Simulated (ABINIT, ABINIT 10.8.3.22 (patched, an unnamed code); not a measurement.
# A GW chain in ABINIT: LaAlH6 (R-3m)

Aim: the G0W0 gap of LaAlH6 (R-3m) on PBEsol, step by step.

Calculated with ABINIT 10.8.3.22 (patched build); PBEsol and many-body steps on it, plane waves.

This is a report of a sequence of runs, with most program output left out.

### 1. The starting structure

Symmetry: R-3m, No. 166, trigonal system. The conventional cell has a = 6.516 Å, b = 6.516 Å, c = 6.291 Å, α = 90.00°, β = 90.00°, γ = 120.00°. Nearest to La lie 12 H at 2.44 Å. Al has 6 H at 1.72 Å nearest. Nearest to H lie 1 Al at 1.72 Å and 5 H at 2.29 to 2.44 Å and 2 La at 2.44 Å. Farther neighbours are not listed.

Coordinates:

```cif
data_structure
_symmetry_space_group_name_H-M 'P 1'
_symmetry_Int_Tables_number 1
_cell_length_a 4.3071
_cell_length_b 4.3071
_cell_length_c 4.3071
_cell_angle_alpha 98.302
_cell_angle_beta 98.302
_cell_angle_gamma 98.302
_cell_volume 77.11
loop_
_atom_site_label
_atom_site_type_symbol
_atom_site_fract_x
_atom_site_fract_y
_atom_site_fract_z
_atom_site_occupancy
La1 La 0.50000 0.50000 0.50000 1
Al2 Al 0.00000 0.00000 0.00000 1
H3 H 0.93995 0.29182 0.29182 1
H4 H 0.29182 0.93995 0.29182 1
H5 H 0.29182 0.29182 0.93995 1
H6 H 0.06005 0.70818 0.70818 1
H7 H 0.70818 0.06005 0.70818 1
H8 H 0.70818 0.70818 0.06005 1
```

The cell and positions are those that the Materials Project relaxed with its own functionals (PBE, PBE+U or r2SCAN), kept fixed. Spin-orbit coupling is left out unless a step names it.

### 2. Ground state

This step: ABINIT 10.8.3.22 (patched build); DFT, PBEsol, plane waves, norm-conserving pseudopotentials.

The ground-state density comes first.

run.abi

```
acell 3*1.0 Angstrom
rprim 
  3.258000458606 1.881007441796 2.097130288200
  -3.258000458606 1.881007441796 2.097130288200
  -0.000000000000 -3.762014883593 2.097130288200
ntypat 3
znucl 57 13 1
natom 8
typat 1 2 3 3 3 3 3 3
xred 
  0.500000000000 0.500000000000 0.500000000000
  0.000000000000 0.000000000000 0.000000000000
  0.939950120000 0.291822870000 0.291822870000
  0.291822870000 0.939950120000 0.291822870000
  0.291822870000 0.291822870000 0.939950120000
  0.060049880000 0.708177130000 0.708177130000
  0.708177130000 0.060049880000 0.708177130000
  0.708177130000 0.708177130000 0.060049880000
pp_dirpath "pseudos"
pseudos "La.upf, Al.upf, H.upf"
ecut 50
ngkpt 6 6 6
nshiftk 1
shiftk 0 0 0
kptopt 1
chksymbreak 0
nband 18
occopt 1
tolvrs 1e-10
nstep 60
prtwf 0
optforces 0
optstress 0
indata_prefix "in"
outdata_prefix "out"
tmpdata_prefix "tmp"
```

Started as:

```
$ abinit run.abi > log
```

The job ended after 7.2 min (1 MPI rank of Arm Neoverse V1, shared host; peak memory 0.18 GiB).

Numbers from this step:

| Quantity | Value |
| --- | --- |
| total energy | -1115.2850 eV |
| gap | 2.302 eV |
| k of the valence top | 0.5, 0, 0 |
| k of the conduction bottom | 0, 0, 0 |
| least direct gap | 2.916 eV |

The gap is indirect, with the least direct gap 0.61 eV higher.

### 3. Empty states on the mesh, 2×2×2 mesh, 147 bands

The sums over transitions need many empty states on a uniform mesh; this step solves for them.

run.abi: that of step 2 with these lines changed.

```diff
@@ -21,3 +21,3 @@
 ecut 50
-ngkpt 6 6 6
+ngkpt 2 2 2
 nshiftk 1
@@ -26,9 +26,10 @@
 chksymbreak 0
-nband 18
-occopt 1
-tolvrs 1e-10
+iscf -2
+irdden 1
+istwfk *1
+nband 147
+nbdbuf 12
+tolwfr 1e-09
 nstep 60
-prtwf 0
-optforces 0
-optstress 0
+prtvol 0
 indata_prefix "in"
```

Started as:

```
$ abinit run.abi > log
```

The job ended after 2.9 min (1 MPI rank; peak memory 0.16 GiB).

Numbers from this step:

- gap: 2.302 eV
- k of the valence top: 0.5, 0, 0
- k of the conduction bottom: 0, 0, 0
- least direct gap: 3.039 eV
- k points computed: 4
- lowest point of the top converged band, above the valence top: 68.1248 eV

On this mesh the gap is 2.302 eV.

### 4. Screening, 2×2×2 mesh, 135 bands, screening to 176.9 eV

The RPA dielectric matrix is built and inverted for each q.

This step: RPA screening on PBEsol, plane waves, norm-conserving pseudopotentials.

run.abi: that of step 3 with these lines changed.

```diff
@@ -26,10 +26,11 @@
 chksymbreak 0
-iscf -2
-irdden 1
 istwfk *1
-nband 147
-nbdbuf 12
-tolwfr 1e-09
-nstep 60
-prtvol 0
+occopt 1
+irdwfk 1
+optdriver 3
+nband 135
+ecuteps 6.5
+inclvkb 2
+awtr 1
+symchi 1
 indata_prefix "in"
```

Started as:

```
$ abinit run.abi > log
```

Wall time 51 s (1 MPI rank); peak memory 0.65 GiB.

Numbers from this step:

```yaml
eps_infinity_with_local_fields_on_this_mesh_along_the_program_s_q_direction: 8.127
the_same_without_local_fields: 8.997
plasma_frequency: 18.91 eV
plane_waves_in_the_screening_matrix: 395
```

Local fields lower ε∞ by 10 %. On a Γ-centred mesh this coarse the value itself is usually too large, while a short band sum pulls it down.

### 5. Self-energy, 2×2×2 mesh, 135 bands, screening to 176.9 eV

The self-energy is evaluated for the states that the input lists, and the levels follow from it, in one-shot runs by the linearised quasiparticle equation.

This step: G0W0 on PBEsol, plane waves, norm-conserving pseudopotentials.

run.abi: that of step 4 with these lines changed.

```diff
@@ -29,8 +29,19 @@
 irdwfk 1
-optdriver 3
+optdriver 4
 nband 135
+gwcalctyp 0
+ecutsigx 50
+symsigma 1
+nkptgw 3
+kptgw 
+  0.5000000000 0.0000000000 0.0000000000
+  0.0000000000 0.0000000000 0.0000000000
+  0.5000000000 0.5000000000 0.0000000000
+bdgw 
+  9 12
+  8 12
+  9 12
 ecuteps 6.5
-inclvkb 2
-awtr 1
-symchi 1
+irdscr 1
+ppmodel 1
 indata_prefix "in"
```

Started as:

```
$ abinit run.abi > log
```

It took 73 s on 1 MPI rank; peak memory 0.57 GiB.

This step gave:

| Property | Result |
| --- | --- |
| G0W0 gap on the points computed | 3.355 eV |
| starting gap on the mesh | 2.302 eV |
| k of the valence top | 0.5, 0, 0 |
| k of the conduction bottom | 0, 0, 0 |
| Z at the valence top | 0.777 |
| Z at the conduction bottom | 0.8 |
| least direct G0W0 gap on the computed points | 4.025 eV |

The gap on the mesh goes from 2.30 eV to 3.35 eV, a correction of +1.05 eV.

Limits: finite bands, cutoff and mesh; no spin-orbit coupling; coarse k mesh. v1 is the top filled band, c1 the lowest empty one. The levels before and after the correction (eV, zero at the valence-band top of each column):

```csv
,conduction bottom,valence top
Kohn-Sham,2.30,0.00
G0W0,3.35,0.00
```

```
                  level  energy (eV)
Kohn-Sham  (0.5 0 0) v2       -0.346
Kohn-Sham  (0.5 0 0) v1        0.000
Kohn-Sham  (0.5 0 0) c1        3.078
Kohn-Sham  (0.5 0 0) c2        3.218
Kohn-Sham       Γ v3-v2       -1.781
Kohn-Sham          Γ v1       -1.672
Kohn-Sham          Γ c1        2.302
Kohn-Sham          Γ c2        3.470
     G0W0  (0.5 0 0) v2       -0.374
     G0W0  (0.5 0 0) v1        0.000
     G0W0  (0.5 0 0) c1        4.025
     G0W0  (0.5 0 0) c2        6.277
     G0W0       Γ v3-v2       -2.065
     G0W0          Γ v1       -1.966
     G0W0          Γ c1        3.355
     G0W0          Γ c2        6.929
```

### 6. Where the time went

Times are wall times on 1 MPI rank of Arm Neoverse V1, shared host, good to a factor of about two.

```csv
step,time,share,memory (GiB)
ground state,7.2 min,59 %,0.18
empty states on the mesh,2.9 min,24 %,0.16
screening,51 s,7 %,0.65
self-energy,73 s,10 %,0.57
```

### 7. Results

```json
{"PBEsol gap": "2.30 eV, indirect", "G0W0 gap on the mesh": "3.35 eV", "GW settings": "2×2×2 mesh, 135 bands, screening to 176.9 eV, Godby-Needs plasmon pole", "known limits": "not at the basis limit; no spin-orbit coupling; coarse k mesh"}
```

In words: G0W0 moves the gap on the mesh from 2.30 eV to 3.35 eV (+1.05 eV), with Z of 0.78 and 0.80 at the edges. Local fields lower the RPA ε∞ on this mesh from 9.00 to 8.13; a Γ-centred mesh this coarse tends to raise both, most where the direct gap is narrow, while a short band sum lowers them. Only 3 of the mesh's irreducible points were corrected, so a valley elsewhere could overtake. The dearest step here is «ground state». Bands and cutoff are finite, so the gap is not at the basis limit. The miss can reach some tenths of an eV and take either sign; the mesh is an error of its own. In the G0W0 run levels were corrected at 3 k points alone, so a gap called «on the mesh» is the least over those, and an edge elsewhere would be missed. The 2×2×2 mesh is coarse for this cell, which bears on the long-range parts of exchange and screening. The many-body steps are scalar-relativistic: spin-orbit coupling is not in them.

[Paths, hosts, dates, memory and timing lines, banners, echoed tables and standing remarks are left out of the program output.]

[Logs are printed without paths, hosts, clocks, repeated set-up lines and the standing remarks that a program may print on its own settings, such as how far it seeks lower states.]

[Runs of the session that timed out or met a known fault of the program may be left out.]

[Hosts, paths, dates, database ids (printed as entryN), source tags and the programs' standing remarks are cut or masked in the printed files.]

[G0W0 gaps are taken among the corrected bands and points alone; a level outside them can change the order at an edge.]

[Where the unnamed code stands beside ABINIT at settings called matched, ABINIT's density can come from a denser mesh and the files from another edition; pairs whose starting gaps differed by over 0.03 eV were left out, so agreement reads better than it is.]
